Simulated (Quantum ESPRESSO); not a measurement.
# How CaF2 (Fm-3m) screens a charge (Quantum ESPRESSO), part 2 of 2

Aim: the relaxed cell of CaF2 (Fm-3m) and its electronic and static dielectric tensors, which screen a charged defect from its periodic copies.

Quantum ESPRESSO 7.5; Quantum ESPRESSO plane-wave DFT, PBEsol, GBRV 1.5 PBEsol potentials.

So far. Step 2 (Relaxing cell and atoms): The volume goes from 41.96 to 39.72 Å³, a change of -5.3 %.

## Step 3: Response to a field and to displacements

Level of this step: Quantum ESPRESSO plane-wave DFT, PBEsol, GBRV 1.5 PBEsol potentials; DFPT dielectric tensors, Born charges and zone-centre modes of the host (Quantum ESPRESSO).

After an SCF run on the relaxed cell, ph.x solves the response to a uniform field (electronic tensor, Born charges) and to each displacement at the zone centre; dynmat.x imposes the sum rule and adds the polar modes' share, which gives the static tensor.

The input, pw.in:

```
&CONTROL
  calculation = 'scf'
  prefix = 'pwscf'
  outdir = './tmp'
  pseudo_dir = './pseudo'
  tprnfor = .true.
  disk_io = 'low'
/
&SYSTEM
  ibrav = 0
  nat = 3
  ntyp = 2
  ecutwfc = 40
  ecutrho = 324
  nbnd = 16
  occupations = 'fixed'
/
&ELECTRONS
  conv_thr = 3d-09
  electron_maxstep = 100
  mixing_beta = 0.5
/
ATOMIC_SPECIES
Ca    40.0780 ca_pbesol_v1.uspp.F.UPF
F     18.9984 f_pbesol_v1.4.uspp.F.UPF
CELL_PARAMETERS angstrom
   0.0000000000    2.7079922612    2.7079922612
   2.7079922612    0.0000000000    2.7079922612
   2.7079922612    2.7079922612    0.0000000000
ATOMIC_POSITIONS crystal
Ca     0.0000000000    0.0000000000    0.0000000000
F      0.7500000000    0.7500000000    0.7500000000
F      0.2500000000    0.2500000000    0.2500000000
K_POINTS automatic
8 8 8 0 0 0
```

The input, ph.in:

```
dielectric tensors
&INPUTPH
  prefix = 'pwscf'
  outdir = './tmp'
  tr2_ph = 1d-15
  epsil = .true.
  trans = .true.
  fildyn = 'dyn'
  alpha_mix(1) = 0.5
/
0.0 0.0 0.0
```

The input, dynmat.in:

```
&INPUT
  fildyn = 'dyn'
  asr = 'crystal'
  lperm = .true.
/
```

Started as:

```bash
OMP_NUM_THREADS=1 mpirun -n 8 pw.x -nk 8 -in pw.in > pw.out
OMP_NUM_THREADS=1 mpirun -n 8 ph.x -nk 8 -in ph.in > ph.out
OMP_NUM_THREADS=1 dynmat.x -in dynmat.in > dynmat.out
```

The program printed:

```text
[shortened: banners, details of potentials and solvers, and blank lines are left out]
[banner, memory and clock lines left out]
     ./tmp/pwscf.save/
     IMPORTANT: XC functional enforced from input :
     Exchange-correlation= PBESOL
                           (   1   4  10   8   0   0   0)
     Any further DFT definition will be discarded
     Please, verify this is what you really want
     G-vector sticks info
     Check: negative core charge=   -0.000002
     Number and degeneracy of irreps per q-point
       N         xq(1)         xq(2)         xq(3)   N irreps
       1   0.000000000   0.000000000   0.000000000       3
        3   3   3
     Calculation of q =    0.0000000   0.0000000   0.0000000
     dielectric tensors
     bravais-lattice index     =            0
     lattice parameter (alat)  =       7.2370  a.u.
     unit-cell volume          =     268.0210 (a.u.)^3
     number of atoms/cell      =            3
     number of atomic types    =            2
     kinetic-energy cut-off    =      40.0000  Ry
     charge density cut-off    =     324.0000  Ry
     convergence threshold     =      1.0E-15
     beta                      =       0.5000
     number of iterations used =            4
     Exchange-correlation= PBESOL
                           (   1   4  10   8   0   0   0)
     crystal axes: (cart. coord. in units of alat)
               a(1) = (  0.0000  0.7071  0.7071 )
               a(2) = (  0.7071  0.0000  0.7071 )
               a(3) = (  0.7071  0.7071  0.0000 )
     Atoms inside the unit cell:
     site n.  atom      mass           positions (alat units)
        1  Ca     40.0780   tau(    1) = (    0.00000    0.00000    0.00000  )
        2  F      18.9984   tau(    2) = (    1.06066    1.06066    1.06066  )
        3  F      18.9984   tau(    3) = (    0.35355    0.35355    0.35355  )
     Computing dynamical matrix for
                    q = (   0.0000000   0.0000000   0.0000000 )
     49 Sym.Ops. (with q -> -q+G )
     G cutoff =  429.8410  (  26469 G-vectors)     FFT grid: ( 45, 45, 45)
     G cutoff =  212.2672  (   9257 G-vectors)  smooth grid: ( 30, 30, 30)
     number of k points=    29
                       cart. coord. in units 2pi/alat
        k(    1) = (   0.0000000   0.0000000   0.0000000), wk =   0.0039062
        k(    2) = (   0.0883883   0.0883883  -0.0883883), wk =   0.0312500
[...]
PseudoPot. # 1 for Ca read from file:
     ca_pbesol_v1.uspp.F.UPF
     Pseudo is Ultrasoft + core correction, Zval = 10.0
[...]
PseudoPot. # 2 for F  read from file:
     f_pbesol_v1.4.uspp.F.UPF
     Pseudo is Ultrasoft, Zval =  7.0
     Mode symmetry, O_h (m-3m)  point group:
     Electric field:
     Dielectric constant
     Born effective charges as d Force / d E
     Atomic displacements:
     There are    3 irreducible representations
     Representation     1      3 modes -  To be done
     Representation     2      3 modes -  To be done
     Representation     3      3 modes -  To be done
     Alpha used in Ewald sum =   2.8000
     Electric Fields Calculation
      thresh= 1.000E-02 alpha_mix =  0.500 |ddv_scf|^2 =  1.967E-08
      thresh= 1.403E-05 alpha_mix =  0.500 |ddv_scf|^2 =  1.702E-09
      thresh= 4.125E-06 alpha_mix =  0.500 |ddv_scf|^2 =  3.034E-10
      thresh= 1.742E-06 alpha_mix =  0.500 |ddv_scf|^2 =  8.877E-12
      thresh= 2.979E-07 alpha_mix =  0.500 |ddv_scf|^2 =  5.750E-14
      thresh= 2.398E-08 alpha_mix =  0.500 |ddv_scf|^2 =  1.496E-15
      thresh= 3.868E-09 alpha_mix =  0.500 |ddv_scf|^2 =  1.172E-16
     End of electric fields calculation
          Dielectric constant in cartesian axis
          (       2.315679122       0.000000000      -0.000000000 )
          (       0.000000000       2.315679122      -0.000000000 )
          (      -0.000000000      -0.000000000       2.315679122 )
          Effective charges (d Force / dE) in cartesian axis without acoustic sum rule applied (asr)
           atom    1  Ca    Mean Z*:        2.37214
[...]
0.00836        0.00000        0.00000
              0.00000        0.00836        0.00000
[...]
Effective charges (d Force / dE) in cartesian axis with asr applied:
           atom    1  Ca    Mean Z*:        2.36935
      E*x (        2.36935        0.00000       -0.00000 )
      E*y (        0.00000        2.36935       -0.00000 )
      E*z (       -0.00000       -0.00000        2.36935 )
           atom    2  F     Mean Z*:       -1.18467
      E*x (       -1.18467       -0.00000        0.00000 )
      E*y (       -0.00000       -1.18467        0.00000 )
      E*z (        0.00000        0.00000       -1.18467 )
           atom    3  F     Mean Z*:       -1.18467
      E*x (       -1.18467       -0.00000        0.00000 )
      E*y (       -0.00000       -1.18467       -0.00000 )
      E*z (        0.00000       -0.00000       -1.18467 )
     Representation #   1 modes #   1   2   3
     Self-consistent Calculation
[...]
Self-consistent Calculation
      thresh= 1.000E-02 alpha_mix =  0.500 |ddv_scf|^2 =  8.109E-07
      thresh= 9.005E-05 alpha_mix =  0.500 |ddv_scf|^2 =  5.127E-09
      thresh= 7.161E-06 alpha_mix =  0.500 |ddv_scf|^2 =  5.869E-10
      thresh= 2.423E-06 alpha_mix =  0.500 |ddv_scf|^2 =  2.791E-12
      thresh= 1.671E-07 alpha_mix =  0.500 |ddv_scf|^2 =  3.146E-14
      thresh= 1.774E-08 alpha_mix =  0.500 |ddv_scf|^2 =  2.976E-15
      thresh= 5.455E-09 alpha_mix =  0.500 |ddv_scf|^2 =  1.109E-16
     End of self-consistent calculation
     Convergence has been achieved
     Number of q in the star =    1
     List of q in the star:
          1   0.000000000   0.000000000   0.000000000
          Dielectric constant in cartesian axis
          (       2.315679122       0.000000000      -0.000000000 )
          (       0.000000000       2.315679122      -0.000000000 )
          (      -0.000000000      -0.000000000       2.315679122 )
          Effective charges (d Force / dE) in cartesian axis without acoustic sum rule applied (asr)
           atom    1  Ca    Mean Z*:        2.37214
      Ex  (        2.37214        0.00000       -0.00000 )
      Ey  (        0.00000        2.37214        0.00000 )
      Ez  (        0.00000       -0.00000        2.37214 )
           atom    2  F     Mean Z*:       -1.18189
      Ex  (       -1.18189       -0.00000        0.00000 )
      Ey  (       -0.00000       -1.18189        0.00000 )
      Ez  (        0.00000        0.00000       -1.18189 )
           atom    3  F     Mean Z*:       -1.18189
      Ex  (       -1.18189        0.00000        0.00000 )
      Ey  (        0.00000       -1.18189        0.00000 )
      Ez  (        0.00000        0.00000       -1.18189 )
          Effective charges Sum: Mean:        0.00836
              0.00836        0.00000        0.00000
              0.00000        0.00836        0.00000
[...]
Effective charges (d Force / dE) in cartesian axis with asr applied:
           atom    1  Ca    Mean Z*:        2.36935
      E*x (        2.36935        0.00000       -0.00000 )
      E*y (        0.00000        2.36935       -0.00000 )
      E*z (       -0.00000       -0.00000        2.36935 )
           atom    2  F     Mean Z*:       -1.18467
      E*x (       -1.18467       -0.00000        0.00000 )
      E*y (       -0.00000       -1.18467        0.00000 )
      E*z (        0.00000        0.00000       -1.18467 )
           atom    3  F     Mean Z*:       -1.18467
      E*x (       -1.18467       -0.00000        0.00000 )
      E*y (       -0.00000       -1.18467       -0.00000 )
      E*z (        0.00000       -0.00000       -1.18467 )
     Diagonalizing the dynamical matrix
     q = (    0.000000000   0.000000000   0.000000000 )
 **************************************************************************
     freq (    1) =       0.140592 [THz] =       4.689628 [cm-1]
     freq (    2) =       0.140592 [THz] =       4.689628 [cm-1]
     freq (    3) =       0.140592 [THz] =       4.689628 [cm-1]
     freq (    4) =       7.538436 [THz] =     251.455146 [cm-1]
     freq (    5) =       7.538436 [THz] =     251.455146 [cm-1]
     freq (    6) =       7.538436 [THz] =     251.455146 [cm-1]
     freq (    7) =       9.609322 [THz] =     320.532479 [cm-1]
     freq (    8) =       9.609322 [THz] =     320.532479 [cm-1]
     freq (    9) =       9.609322 [THz] =     320.532479 [cm-1]
 **************************************************************************
     Mode symmetry, O_h (m-3m)  point group:
     freq (   1-   3) =          4.7  [cm-1]   --> T_1u G_15  G_4- I
     freq (   4-   6) =        251.5  [cm-1]   --> T_1u G_15  G_4- I
     freq (   7-   9) =        320.5  [cm-1]   --> T_2g G_25' G_5+ R
     INITIALIZATION:
     DIELECTRIC CONSTANT AND EFFECTIVE CHARGES:
     DYNAMICAL MATRIX:
      Additional routines
```

Elapsed: 51 s, on 8 MPI ranks of Arm Neoverse V2, shared host; peak memory 0.76 GiB; 6.8 min of CPU time.

dynmat.x ends with

```
# mode   [cm-1]    [THz]      IR
    1     -0.00   -0.0000    0.0000
    2     -0.00   -0.0000    0.0000
    3      0.00    0.0000    0.0000
    4    251.32    7.5345    6.6403
    5    251.32    7.5345    6.6403
    6    251.32    7.5345    6.6403
    7    320.53    9.6093    0.0000
    8    320.53    9.6093    0.0000
    9    320.53    9.6093    0.0000

Electronic dielectric permittivity tensor (relative, adimensional)
         2.315679    0.000000   -0.000000
         0.000000    2.315679   -0.000000
        -0.000000   -0.000000    2.315679

 ... with zone-center polar mode contributions
         7.961143    0.000000    0.000000
         0.000000    7.961143    0.000000
         0.000000   -0.000000    7.961143
```

Electronic dielectric tensor:

```
2.32 0.00 0.00
0.00 2.32 0.00
0.00 0.00 2.32
```

Static dielectric tensor:

```
7.96 0.00 0.00
0.00 7.96 0.00
0.00 0.00 7.96
```

Optical modes at the zone centre without the long-range field (cm⁻¹): 251, 251, 251, 321, 321, 321.

## Step 4: What came out

```
electronic dielectric constant, mean              : 2.32
static dielectric constant, mean                  : 7.96
lowest optical mode                               : 251 cm⁻¹
highest optical mode without the long-range field : 321 cm⁻¹
```

What this shows: The electrons alone screen by 2.32 on average and the ions raise this to 7.96, so the ions give 71 % of the static constant. All optical modes are real, so the cell is stable against zone-centre distortions; other wavevectors weren't tested. A semilocal functional tends to give too large an electronic constant, the mesh wasn't converged for it, and all is harmonic and at 0 K.

Comparison with the measured values:

| quantity | measured | PBEsol GBRV, Quantum ESPRESSO |
| --- | --- | --- |
| static dielectric constant (mean of the tensor) | 6.483 | 7.96 (+22.8 %) |

Measured values from arxiv:1209.0110 (2012).

Verdict: The static dielectric constant is off by +22.8 %: fair agreement. The grades are ours: good and fair within 10 and 25 % for the static dielectric constant. For static dielectric constant the calculation has a static lattice, without zero-point motion or thermal motion (measured at up to 15 K).

[Logs are printed without paths, hosts, clocks, repeated set-up lines and the standing remarks that a program may print on its own settings, such as how far it seeks lower states.]

[Hosts, paths, dates, database ids (printed as entryN), source tags and the programs' standing remarks are cut or masked in the printed files.]
